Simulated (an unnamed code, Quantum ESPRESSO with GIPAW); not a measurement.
# HgF2: NMR parameters from first principles

Aim: the magnetic shielding of every site in HgF2.

Calculated with Quantum ESPRESSO with GIPAW 8.0dev (patched build); DFT, PBEsol, plane-wave PAW (pslibrary 1.0.0 recipes), scalar-relativistic, GIPAW; a patched development version of the program.

## Step 1: Set-up

The structure is cubic, space group Fm-3m (No. 225). Conventional cell: a = 5.540 Å, b = 5.540 Å, c = 5.540 Å, α = 90.00°, β = 90.00°, γ = 90.00°. Nearest to Hg lie 8 F at 2.40 Å. F has 4 Hg at 2.40 Å nearest. Farther neighbours and most contacts between anions are not listed.

The cell is an entry of the Crystallography Open Database; it need not be the form that is stable at ambient conditions.

A relaxation of the atoms beforehand (Quantum ESPRESSO with GIPAW) moved none by more than 0.003 Å.

## Step 2: The SCF step

GIPAW is a response on top of the ground state, so the wavefunctions come first. Their errors pass straight into the induced current, hence the tight threshold. No empty states are asked for: the response is solved without them. The mesh has a spacing of 0.15 Å⁻¹ at most. The PAW files were made with ld1.x from the pslibrary 1.0.0 recipes, with GIPAW reconstruction switched on (the recipe of F slightly mended, as the packaged one fails to give a sound file).

scf.in reads:

```
&control
  calculation = 'scf'
  prefix = 'x'
  outdir = './tmp/'
  pseudo_dir = './'
/
&system
  ibrav = 0
  nat = 3
  ntyp = 2
  ecutwfc = 55
  ecutrho = 390
  nbnd = 13
/
&electrons
  conv_thr = 1.0d-10
  mixing_beta = 0.7
  electron_maxstep = 100
/
ATOMIC_SPECIES
  Hg 200.592 Hg.pbesol-n-kjpaw_psl.1.0.0-gipaw.UPF
  F 18.998 F.pbesol-n-kjpaw_psl.1.0.0-gipaw.UPF
CELL_PARAMETERS angstrom
  0.00000000 2.77000000 2.77000000
  2.77000000 0.00000000 2.77000000
  2.77000000 2.77000000 0.00000000
ATOMIC_POSITIONS crystal
  Hg 0.00000000 0.00000000 0.00000000
  F 0.75000000 0.75000000 0.75000000
  F 0.25000000 0.25000000 0.25000000
K_POINTS automatic
  14 14 14 0 0 0
```

Command:

```
$ mpirun -np 4 pw.x -nk 4 -in scf.in > scf.out
```

The log of the run:

```text
using ibrav=0 with symmetry is DISCOURAGED, use correct ibrav instead

     bravais-lattice index     =            0
     lattice parameter (alat)  =       7.4028  a.u.
     unit-cell volume          =     286.8573 (a.u.)^3
     number of atoms/cell      =            3
     number of atomic types    =            2
     number of electrons       =        26.00
     number of Kohn-Sham states=           13
     kinetic-energy cutoff     =      55.0000  Ry
     charge density cutoff     =     390.0000  Ry
     scf convergence threshold =      1.0E-10
     mixing beta               =       0.7000
     number of iterations used =            8  plain     mixing
     Exchange-correlation= SLA-PW-PSX-PSC
                           (   1   4  10   8   0   0   0)
[...]
Hg               12.00   200.59200     Hg( 1.00)
     F                 7.00    18.99800     F ( 1.00)

     48 Sym. Ops., with inversion, found
[...]
number of k points=   104

     Number of k-points >= 100: set verbosity='high' to print them.

     Dense  grid:    37309 G-vectors     FFT dimensions: (  48,  48,  48)

     Smooth grid:    15665 G-vectors     FFT dimensions: (  36,  36,  36)

     Initial potential from superposition of free atoms

     starting charge      25.9999, renormalised to      26.0000
     Starting wfcs are   17 randomized atomic wfcs

     Self-consistent Calculation

     iteration #  1     ecut=    55.00 Ry     beta= 0.70
     Davidson diagonalization with overlap
     ethr =  1.00E-02,  avg # of iterations =  1.0

     total energy              =    -911.55812327 Ry
     estimated scf accuracy    <       0.43209799 Ry

     iteration #  2     ecut=    55.00 Ry     beta= 0.70
     Davidson diagonalization with overlap
     ethr =  1.66E-03,  avg # of iterations =  4.0

     total energy              =    -911.68108896 Ry
     estimated scf accuracy    <       0.65499051 Ry

     iteration #  3     ecut=    55.00 Ry     beta= 0.70
     Davidson diagonalization with overlap
     ethr =  1.66E-03,  avg # of iterations =  3.2

     total energy              =    -911.79416036 Ry
     estimated scf accuracy    <       0.00702055 Ry

[...]
total energy              =    -911.80481355 Ry
[...]
iteration # 24     ecut=    55.00 Ry     beta= 0.70
     Davidson diagonalization with overlap
     ethr =  1.01E-12,  avg # of iterations = 12.3

     total energy              =    -911.80481355 Ry
     estimated scf accuracy    <       0.00000001 Ry

     iteration # 25     ecut=    55.00 Ry     beta= 0.70
     Davidson diagonalization with overlap
     ethr =  1.01E-12,  avg # of iterations =  9.2

     End of self-consistent calculation
     [one-electron energies left out]

!    total energy              =    -911.80481355 Ry
     total all-electron energy =    -39633.114913 Ry
     estimated scf accuracy    <          7.8E-12 Ry

     The total energy is the sum of the following terms:
     one-electron contribution =     -45.97818551 Ry
     hartree contribution      =      46.28648217 Ry
     xc contribution           =     -50.83025842 Ry
     ewald contribution        =    -141.92083192 Ry
     one-center paw contrib.   =    -719.36201987 Ry

     convergence has been achieved in  25 iterations
[...]
JOB DONE.
```

The job ended after 54 s (4 MPI ranks of Arm Neoverse V1, shared host; peak memory 0.47 GiB; 3.6 min of CPU time).

It converged in 25 cycles to an estimated accuracy of 8e-12 Ry, on 104 irreducible k-points.

## Step 3: Magnetic response

The job finds the current that a weak uniform field induces (applied as a long wave, q_gipaw) and the field that this current makes at each nucleus. On atoms with p or d valence electrons much of the paramagnetic part arises close to the nucleus, where the PAW partial waves rebuild the true states. pawproj makes the reconstruction use the PAW data sets' own projectors.

nmr.in reads:

```
&inputgipaw
  job = 'nmr'
  prefix = 'x'
  tmp_dir = './tmp/'
  restart_mode = 'from_scratch'
  verbosity = 'low'
  q_gipaw = 0.01
  spline_ps = .true.
  conv_threshold = 1.0d-11
  use_nmr_macroscopic_shape = .false.
  pawproj(1) = .true.
  pawproj(2) = .true.
/
```

Command:

```
$ mpirun -np 4 gipaw.x -in nmr.in > nmr.out
```

The log of the run:

```text
[banner, memory and clock lines left out]
[a note of our patched build left out]

     Parallelizing q-star over 1 images

     IMPORTANT: XC functional enforced from input :
     Exchange-correlation= PBESOL
                           (   1   4  10   8   0   0   0)
     Any further DFT definition will be discarded
     Please, verify this is what you really want

[...]
alpha_pv=     42.0444 eV

     spline_ps is .false., expect some extrapolation errors

     q-space interpolation up to    66.00 Rydberg

     GIPAW job: nmr
     NMR macroscopic correction: no
[...]
Computing the magnetic susceptibility     isolve=0    ethr=  0.1000E-10
     Starting from scratch
     k-point #    1 of   104      pool #  1    cpu time:       0.8
[...]
End of magnetic susceptibility calculation

     f-sum rule (1st term):
           -19.9944         -0.0000         -0.0000
            -0.0000        -19.9944         -0.0000
            -0.0000         -0.0000        -19.9944

     f-sum rule (2nd term):
            -0.7086         -0.0000          0.0000
             0.0000         -0.7086         -0.0000
             0.0000          0.0000         -0.7086

     f-sum rule (should be   -20.6982):
           -20.7030         -0.0000         -0.0000
            -0.0000        -20.7030         -0.0000
            -0.0000         -0.0000        -20.7030

[... susceptibilities left out ...]
     Contributions to the NMR chemical shifts: -------------------------------

     Macroscopic shape contribution in ppm:                    0.00
             0.0000          0.0000          0.0000
             0.0000          0.0000          0.0000
             0.0000          0.0000          0.0000

     Core contribution in ppm:

     Atom  1  Hg  pos: (  0.000000  0.000000  0.000000)  core sigma:       10672.24
     Atom  2  F   pos: (  1.060660  1.060660  1.060660)  core sigma:         305.83
     Atom  3  F   pos: (  0.353553  0.353553  0.353553)  core sigma:         305.83

     Bare contribution in ppm:

     Atom  1  Hg  pos: (  0.000000  0.000000  0.000000)  bare sigma:          19.66
[...]
Atom  2  F   pos: (  1.060660  1.060660  1.060660)  bare sigma:          95.59
[...]
Atom  3  F   pos: (  0.353553  0.353553  0.353553)  bare sigma:          95.59
[...]
Diamagnetic contribution in ppm:

     Atom  1  Hg  pos: (  0.000000  0.000000  0.000000)  dia sigma:          83.03
[...]
Atom  2  F   pos: (  1.060660  1.060660  1.060660)  dia sigma:          42.38
[...]
Atom  3  F   pos: (  0.353553  0.353553  0.353553)  dia sigma:          42.38
[...]
Paramagnetic contribution in ppm:

     Atom  1  Hg  pos: (  0.000000  0.000000  0.000000)  para sigma:       -6087.56
[...]
Atom  2  F   pos: (  1.060660  1.060660  1.060660)  para sigma:         268.96
[...]
Atom  3  F   pos: (  0.353553  0.353553  0.353553)  para sigma:         268.96
[...]
Paramagnetic US occ-occ contribution in ppm:

     Atom  1  Hg  pos: (  0.000000  0.000000  0.000000)  para_oo sigma:         -20.17
[...]
Atom  2  F   pos: (  1.060660  1.060660  1.060660)  para_oo sigma:           2.27
[...]
Atom  3  F   pos: (  0.353553  0.353553  0.353553)  para_oo sigma:           2.27
[...]
Paramagnetic US L_R Q_R contribution in ppm:

     Atom  1  Hg  pos: (  0.000000  0.000000  0.000000)  para_lq sigma:        3794.77
[...]
Atom  2  F   pos: (  1.060660  1.060660  1.060660)  para_lq sigma:        -376.06
[...]
Atom  3  F   pos: (  0.353553  0.353553  0.353553)  para_lq sigma:        -376.06
[...]
Total NMR chemical shifts in ppm: ---------------------------------------
     (adopting the Simpson convention for anisotropy and asymmetry)-----------

     Atom  1  Hg  pos: (  0.000000  0.000000  0.000000)  Total sigma:        8461.98
          8461.9773         -0.0000         -0.0000
            -0.0000       8461.9773          0.0000
            -0.0000          0.0000       8461.9773

     Hg      1    anisotropy:      0.00    eta:    0.0000
[...]
Atom  2  F   pos: (  1.060660  1.060660  1.060660)  Total sigma:         338.96
           338.9570          0.0000          0.0000
             0.0000        338.9570         -0.0000
             0.0000         -0.0000        338.9570

     F       2    anisotropy:      0.00    eta:    0.0000
[...]
Atom  3  F   pos: (  0.353553  0.353553  0.353553)  Total sigma:         338.96
[... its tensor is left out ...]
```

Run time: 6.9 min. Hardware: 4 MPI ranks; peak memory 0.3 GiB; 27 min of CPU time.

The f-sum rule is met to 0.0048 of 20.7 (0.02 %). Converged shieldings require that this miss be small, but a small miss does not prove them.

From the symmetric part of each tensor, with principal values σ11 ≤ σ22 ≤ σ33: σ_iso is their mean, the span is σ33 − σ11 and the skew 3(σ_iso − σ22)/span. (gipaw.x prints an anisotropy in another convention.)

```tsv
site	atom no.	atoms in cell	σ_iso (ppm)	span (ppm)	skew
Hg	1	1	8462	0	-
F	2	2	339.0	0.0	-
```

The macroscopic shape term is switched off. For a spherical sample the valence susceptibility of this run would add about 7 ppm to every site, a rough estimate, since the susceptibility converges slowly and lacks part of the PAW terms. Differences within the crystal don't depend on it, but shieldings of different compounds can't be compared to better than a few ppm without it.

Hg and F sit on cubic site symmetry, where the tensor must be isotropic.

How the isotropic values are made up (ppm). The core part is that of the free atom's core; bare is the current of the smooth valence states; the last two are what the PAW spheres add to the diamagnetic and the paramagnetic current:

```tsv
site	core	bare	reconstruction, dia	reconstruction, para
Hg	10672.2	19.7	83.0	-2313.0
F	305.8	95.6	42.4	-104.8
```

## Step 4: From shieldings to shifts

Covalently bonded atoms count as neighbours within 1.18 times the sum of their radii. Otherwise a cation's neighbours lie within 1.2 times its shortest bond (1.3 for large cations, each anion's radius taken off where they differ), and an anion's are the cations that count it.

```tsv
site	atom no.	atoms in cell	surroundings	bonds (Å)	σ_iso (ppm)
Hg	1	1	HgF8	2.399	8462
F	2	2	bound to Hg4	2.399	339.0
```

## Step 5: Other settings and structures

Each row names what was changed: another mesh tests the sampling of the zone; another functional shows how far the paramagnetic term hangs on the exchange-correlation form; another cutoff tests the basis.

Changes of σ_iso (ppm) against the run above (PBEsol, cutoffs 55 and 390 Ry, mesh 14×14×14, 31 min). Times are CPU times of pw.x and gipaw.x together, on 4 MPI ranks of Arm Neoverse V1, shared host; on a shared host they are rough. A run is marked as doubtful where the f-sum miss passes 0.015 electrons, or that much for each three atoms in larger cells (with Tl, Pb, Hg, Bi or Sn a third of that, or a mesh spacing over 0.26 Å⁻¹), or where the susceptibility is unphysically large.

```tsv
run	CPU time	f-sum miss	Hg	F
mesh 17×17×17	49 min	0.0048	-0.0	+0.0
LDA	31 min	0.0047	-86.2	-6.0
cutoffs 40 and 390 Ry (marked)	19 min	0.028	+4.8	+0.2
mesh 9×9×9 (marked)	10 min	0.0052	+0.4	-1.2
Wu-Cohen	30 min	0.0048	+12.3	-0.5
```

The largest move is -86.2 ppm, on Hg, from LDA.

## Step 6: Results

```
19F shielding without shape term   : 339.0 ppm
199Hg shielding without shape term : 8462 ppm
```

What this shows: 19F has one site (bound to Hg4), with isotropic shielding 339.0 ppm (shape term left out). A shift needs a reference, δ = σ_ref − σ, fixed on measured compounds; for 19F of this kind at this level too few were at hand, or they scattered too widely about a line, so none is given. Going to mesh 17×17×17 changes no isotropic shielding by more than 0.04 ppm, so the main run is converged in that respect. A higher cutoff was not carried through on these files. The largest change with the functional is 86.2 ppm in absolute shielding; part of that drops out once each functional has its own reference line. Spin-orbit coupling is missing, which matters for Hg and for the light atoms bound to such centres. The scalar-relativistic files are used with non-relativistic response operators, which weighs most on the heavy atoms' own shieldings. This build of gipaw.x prints that it is not audited and that its numbers are no references by themselves. It also reports spline_ps as false although the input sets it; why was not traced. The field gradients use PAW files made for PBE. pw.x warned of eigenvalues not converged in some cycles of 1 ground-state run, which then met the threshold.

[Banner, clock, file and message-heading lines were taken out of the pw.x and gipaw.x logs.]

[Logs are printed without paths, hosts, clocks, repeated set-up lines and the standing remarks that a program may print on its own settings, such as how far it seeks lower states.]

[Hosts, paths, dates, database ids (printed as entryN), source tags and the programs' standing remarks are cut or masked in the printed files.]

[Where no reference line passes its bar on scatter, no shift is given, so a measured shift of this compound may stand uncompared.]
